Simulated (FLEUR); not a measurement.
## E(M) of GaFe3

Wanted: E(M) for GaFe3, with its minima.

Program: FLEUR MaX-R8.1. Level of theory: PBE; all-electron FLAPW, Dirac cores, scalar-relativistic bands. Results are calculated unless marked as measured.

This is a report of a sequence of runs, with most program output left out.

## 1. The structure

The structure is cubic, space group Fm-3m (No. 225). Conventional cell: a = 5.783 Å, b = 5.783 Å, c = 5.783 Å, α = 90.00°, β = 90.00°, γ = 90.00°. Nearest to Ga lie 8 Fe at 2.50 Å. Nearest to Fe lie 8 Fe at 2.50 Å. Fe has 4 Ga at 2.50 Å and 4 Fe at 2.50 Å nearest. Farther neighbours are not listed.

The cell comes from a database of computed structures and need not be the stable phase.

## 2. Unconstrained state

The free run tells which range of moments is worth scanning.

inpgen writes inp.xml from crystal.txt; cutoffs, mixing, functional, smearing and local orbitals are then set in the file. The k list default-1 (kpts.xml, not shown) is a Γ-centred 8×8×8 mesh; where the ranks do not divide the number of points, some are split in two of half the weight.

Contents of inp.xml:

```
<?xml version="1.0" encoding="UTF-8" standalone="no"?>
<fleurInput fleurInputVersion="0.39">
   <comment>
      GaFe3
   </comment>
   <calculationSetup>
      <cutoffs Kmax="3.6" Gmax="10.8" GmaxXC="10.8" numbands="0"/>
      <scfLoop itmax="90" minDistance="0.00002" maxIterBroyd="15" imix="Anderson" alpha="0.05" precondParam="0.0" spinf="2.0" sdNocoIR="T"/>
      <coreElectrons ctail="T" frcor="F" kcrel="0" coretail_lmax="0"/>
      <xcFunctional name="pbe" relativisticCorrections="F"/>
      <magnetism jspins="2"/>
      <soc l_soc="F" theta="0.0" phi="0.0" spav="F"/>
      <expertModes spex="0" secvar="F"/>
      <geometryOptimization l_f="F" forcealpha="1.0" forcemix="BFGS" epsdisp="0.00001" epsforce="0.00001"/>
      <ldaU l_linMix="F" mixParam="0.05" spinf="1.0"/>
   </calculationSetup>
   <cell>
      <bzIntegration valenceElectrons="61.0" mode="hist" fermiSmearingEnergy="0.00110248">
         <kPointListSelection listName="default-1"/>
         <xi:include xmlns:xi="http://www.w3.org/2001/XInclude" href="kpts.xml"> </xi:include>
      </bzIntegration>
      <xi:include xmlns:xi="http://www.w3.org/2001/XInclude" href="sym.xml"> </xi:include>
      <bulkLattice scale="1.0">
         <bravaisMatrix>
            <row-1>    0.0000000000000000     5.4643207235366118     5.4643207235366118</row-1>
            <row-2>    5.4643207235366118     0.0000000000000000     5.4643207235366118</row-2>
            <row-3>    5.4643207235366118     5.4643207235366118     0.0000000000000000</row-3>
         </bravaisMatrix>
      </bulkLattice>
   </cell>
   <atomSpecies>
      <species name="Gallium (Ga)" element="Ga" atomicNumber="31">
         <mtSphere radius="2.31" gridPoints="763" logIncrement="0.016"/>
         <atomicCutoffs lmax="8" lnonsphr="6"/>
         <electronConfig flipSpins="F">
            <coreConfig>(1s1/2) (2s1/2) (2p1/2) (2p3/2) (3s1/2) (3p1/2) (3p3/2)</coreConfig>
            <valenceConfig>(4s1/2) (3d3/2) (3d5/2) (4p1/2) (4p3/2)</valenceConfig>
            <stateOccupation state="(4p1/2)" spinUp="0.166667" spinDown="0.166667"/>
            <stateOccupation state="(4p3/2)" spinUp="0.333333" spinDown="0.333333"/>
         </electronConfig>
         <energyParameters s="4" p="4" d="3" f="4"/>
      </species>
      <species name="Iron (Fe) 2.800" element="Fe" atomicNumber="26">
         <mtSphere radius="2.31" gridPoints="763" logIncrement="0.016"/>
         <atomicCutoffs lmax="8" lnonsphr="6"/>
         <electronConfig flipSpins="F">
            <coreConfig>(1s1/2) (2s1/2) (2p1/2) (2p3/2)</coreConfig>
            <valenceConfig>(3s1/2) (3p1/2) (3p3/2) (4s1/2) (3d3/2) (3d5/2)</valenceConfig>
            <stateOccupation state="(3d3/2)" spinUp="1.4" spinDown="1.0"/>
            <stateOccupation state="(3d5/2)" spinUp="3.0" spinDown="0.6"/>
         </electronConfig>
         <energyParameters s="4" p="4" d="3" f="4"/>
         <lo type="SCLO" l="0" n="3" eDeriv="0"/>
         <lo type="SCLO" l="1" n="3" eDeriv="0"/>
      </species>
   </atomSpecies>
   <atomGroups>
      <atomGroup species="Gallium (Ga)">
         <relPos label="                   1">.0000000000 .0000000000 .0000000000</relPos>
         <force calculate="T" relaxXYZ="TTT"/>
      </atomGroup>
      <atomGroup species="Iron (Fe) 2.800">
         <relPos label="                   2">1.000/2.000 1.000/2.000 1.000/2.000</relPos>
         <force calculate="T" relaxXYZ="TTT"/>
      </atomGroup>
      <atomGroup species="Iron (Fe) 2.800">
         <relPos label="                   3">-1.000/4.000 -1.000/4.000 -1.000/4.000</relPos>
         <relPos label="                   4">1.000/4.000 1.000/4.000 1.000/4.000</relPos>
         <force calculate="T" relaxXYZ="TTT"/>
      </atomGroup>
   </atomGroups>
   <output dos="F" band="F" slice="F">
      <bandDOS minEnergy="-.5*Htr" maxEnergy="0.5*Htr" sigma="0.015" storeEVData="T"/>
      <plotting iplot="0" polar="F">
         <plot TwoD="T" vec1="  1.0  0.0  0.0" vec2="  0.0  1.0  0.0" vec3="  0.0  0.0  1.0" zero="  0.0  0.0  0.0" file="plot"/>
      </plotting>
      <moessbauerParams electricFieldGradient="F" isomerShift="F" coreHyperfine="F" valenceHyperfine="F"/>
   </output>
</fleurInput>
```

Contents of crystal.txt:

```
GaFe3
&input film=F cartesian=F /
0.00000000000  2.89159400000  2.89159400000
2.89159400000  0.00000000000  2.89159400000
2.89159400000  2.89159400000  0.00000000000
1.8897261246
1.0 1.0 1.0

4
31 0.00000000000  0.00000000000  0.00000000000
26 0.50000000000  0.50000000000  0.50000000000 : 2.800
26 0.75000000000  0.75000000000  0.75000000000 : 2.800
26 0.25000000000  0.25000000000  0.25000000000 : 2.800

&kpt div1=8 div2=8 div3=8 gamma=T /
```

Run with:

```console
OMP_NUM_THREADS=1 inpgen -f crystal.txt > inpgen.log  # inp.xml is then edited as shown
OMP_NUM_THREADS=1 mpirun -n 4 fleur_MPI > fleur.log
```

The job ended after 28 s (4 MPI ranks of Intel Xeon 6975P-C (Granite Rapids), shared host; peak memory 0.27 GiB; 1.8 min of CPU time).

Spin moment in the muffin-tin sphere by atom:

```csv
atom,spin moment in the muffin-tin sphere (μB)
Ga1,-0.09
Fe2,2.44
Fe3,2.02
Fe4,2.02
```

Numbers from this step:

```yaml
free_energy: -156806.7110 eV
program_s_band_gap_on_this_mesh_in_a_metal_only_a_level_spacing: 0.002038 eV
magnetization: 6.199 μB
final_state: ferromagnetic, with opposed induced moments
```

After 33 cycles the largest moment stands at 2.44 μB.

## 3. No spin polarisation

Edit inp.xml of step 2 so:

```diff
@@ -10,3 +10,3 @@
       <xcFunctional name="pbe" relativisticCorrections="F"/>
-      <magnetism jspins="2"/>
+      <magnetism jspins="1"/>
       <soc l_soc="F" theta="0.0" phi="0.0" spav="F"/>
@@ -42,3 +42,3 @@
       </species>
-      <species name="Iron (Fe) 2.800" element="Fe" atomicNumber="26">
+      <species name="Iron (Fe)" element="Fe" atomicNumber="26">
          <mtSphere radius="2.31" gridPoints="763" logIncrement="0.016"/>
@@ -48,4 +48,4 @@
             <valenceConfig>(3s1/2) (3p1/2) (3p3/2) (4s1/2) (3d3/2) (3d5/2)</valenceConfig>
-            <stateOccupation state="(3d3/2)" spinUp="1.4" spinDown="1.0"/>
-            <stateOccupation state="(3d5/2)" spinUp="3.0" spinDown="0.6"/>
+            <stateOccupation state="(3d3/2)" spinUp="1.200000" spinDown="1.200000"/>
+            <stateOccupation state="(3d5/2)" spinUp="1.800000" spinDown="1.800000"/>
          </electronConfig>
@@ -61,3 +61,3 @@
       </atomGroup>
-      <atomGroup species="Iron (Fe) 2.800">
+      <atomGroup species="Iron (Fe)">
          <relPos label="                   2">1.000/2.000 1.000/2.000 1.000/2.000</relPos>
@@ -65,3 +65,3 @@
       </atomGroup>
-      <atomGroup species="Iron (Fe) 2.800">
+      <atomGroup species="Iron (Fe)">
          <relPos label="                   3">-1.000/4.000 -1.000/4.000 -1.000/4.000</relPos>
```

Contents of crystal.txt:

```
GaFe3
&input film=F cartesian=F /
0.00000000000  2.89159400000  2.89159400000
2.89159400000  0.00000000000  2.89159400000
2.89159400000  2.89159400000  0.00000000000
1.8897261246
1.0 1.0 1.0

4
31 0.00000000000  0.00000000000  0.00000000000
26 0.50000000000  0.50000000000  0.50000000000
26 0.75000000000  0.75000000000  0.75000000000
26 0.25000000000  0.25000000000  0.25000000000

&kpt div1=8 div2=8 div3=8 gamma=T /
```

Elapsed: 12 s, on 4 MPI ranks; peak memory 0.24 GiB; 45 s of CPU time.

This step gave:

- free energy: -156805.4463 eV
- program's band gap on this mesh (in a metal only a level spacing): 0 eV
- final state: non-magnetic (no spin polarisation)

Its energy lies +1264.7 meV a cell from the free run's.

## 4. Moment fixed at 5.579 μB

Two Fermi energies hold the total moment; the run starts from the free run's density.

Edit inp.xml of step 3 so:

```diff
@@ -10,3 +10,3 @@
       <xcFunctional name="pbe" relativisticCorrections="F"/>
-      <magnetism jspins="1"/>
+      <magnetism jspins="2" fixed_moment="5.579"/>
       <soc l_soc="F" theta="0.0" phi="0.0" spav="F"/>
@@ -42,3 +42,3 @@
       </species>
-      <species name="Iron (Fe)" element="Fe" atomicNumber="26">
+      <species name="Iron (Fe) 2.800" element="Fe" atomicNumber="26">
          <mtSphere radius="2.31" gridPoints="763" logIncrement="0.016"/>
@@ -48,4 +48,4 @@
             <valenceConfig>(3s1/2) (3p1/2) (3p3/2) (4s1/2) (3d3/2) (3d5/2)</valenceConfig>
-            <stateOccupation state="(3d3/2)" spinUp="1.200000" spinDown="1.200000"/>
-            <stateOccupation state="(3d5/2)" spinUp="1.800000" spinDown="1.800000"/>
+            <stateOccupation state="(3d3/2)" spinUp="1.4" spinDown="1.0"/>
+            <stateOccupation state="(3d5/2)" spinUp="3.0" spinDown="0.6"/>
          </electronConfig>
@@ -61,3 +61,3 @@
       </atomGroup>
-      <atomGroup species="Iron (Fe)">
+      <atomGroup species="Iron (Fe) 2.800">
          <relPos label="                   2">1.000/2.000 1.000/2.000 1.000/2.000</relPos>
@@ -65,3 +65,3 @@
       </atomGroup>
-      <atomGroup species="Iron (Fe)">
+      <atomGroup species="Iron (Fe) 2.800">
          <relPos label="                   3">-1.000/4.000 -1.000/4.000 -1.000/4.000</relPos>
```

Run with:

```console
OMP_NUM_THREADS=1 mpirun -n 4 fleur_MPI > fleur.log
```

The job ended after 17 s (4 MPI ranks; peak memory 0.27 GiB; 68 s of CPU time).

Numbers from this step:

| Item | Value |
| --- | --- |
| magnetization | 5.579 μB |

Its energy lies +56.4 meV a cell from the free run's.

## 5. Moment fixed at 6.974 μB

Edit inp.xml of step 4 so:

```diff
@@ -10,3 +10,3 @@
       <xcFunctional name="pbe" relativisticCorrections="F"/>
-      <magnetism jspins="2" fixed_moment="5.579"/>
+      <magnetism jspins="2" fixed_moment="6.974"/>
       <soc l_soc="F" theta="0.0" phi="0.0" spav="F"/>
```

Elapsed: 14 s, on 4 MPI ranks; peak memory 0.26 GiB.

This step gave:

* magnetization: 6.974 μB

Its energy lies +47.0 meV a cell from the free run's.

## 6. Moment fixed at 4.184 μB

Edit inp.xml of step 5 so:

```diff
@@ -10,3 +10,3 @@
       <xcFunctional name="pbe" relativisticCorrections="F"/>
-      <magnetism jspins="2" fixed_moment="6.974"/>
+      <magnetism jspins="2" fixed_moment="4.184"/>
       <soc l_soc="F" theta="0.0" phi="0.0" spav="F"/>
```

The job ended after 21 s (4 MPI ranks; peak memory 0.26 GiB).

Read from the output:

```yaml
magnetization: 4.184 μB
```

Its energy lies +295.6 meV a cell from the free run's.

## 7. E(M)

The other moments were run in the same way.

Table of energy over the lowest by total spin moment:

| total spin moment (μB a cell) | energy over the lowest (meV a cell) |
| --- | --- |
| 0.00 | 1265 |
| 1.40 | 730 |
| 2.79 | 454 |
| 4.18 | 296 |
| 5.58 | 56.4 |
| 6.20 | 0 |
| 6.97 | 47.0 |
| 8.37 | 490 |

The moment, largest sphere moment by total spin moment:

```
total spin moment (μB a cell)  moment, largest sphere moment (μB)
                         0.00                                   0
                         1.40                                2.35
                         2.79                                2.43
                         4.18                                2.31
                         5.58                                2.37
                         6.20                                2.44
                         6.97                                2.51
                         8.37                                2.80
```

## 8. Results

| Item | Value |
| --- | --- |
| moment of the free run | 6.20 μB a cell |
| moment of the lowest point | 6.20 μB a cell |
| energy of the spinless run | 1265 meV a cell over the lowest |

In words: The lowest point lies 1265 meV a cell under the spinless run, in free energy at a smearing of 0.03 eV. The point at zero is the spinless run. Opposed orders, which also have no total moment, were not run.

[Logs and program files are shortened in this print: banners, set-up blocks, solver, clock and traceback lines can be left out without a mark of their own.]

[Logs are printed without paths, hosts, clocks, repeated set-up lines and the standing remarks that a program may print on its own settings, such as how far it seeks lower states.]

[Hosts, paths, dates, database ids (printed as entryN), source tags and the programs' standing remarks are cut or masked in the printed files.]

[Where a cell is said to come from a database of computed structures, the database is the Materials Project.]
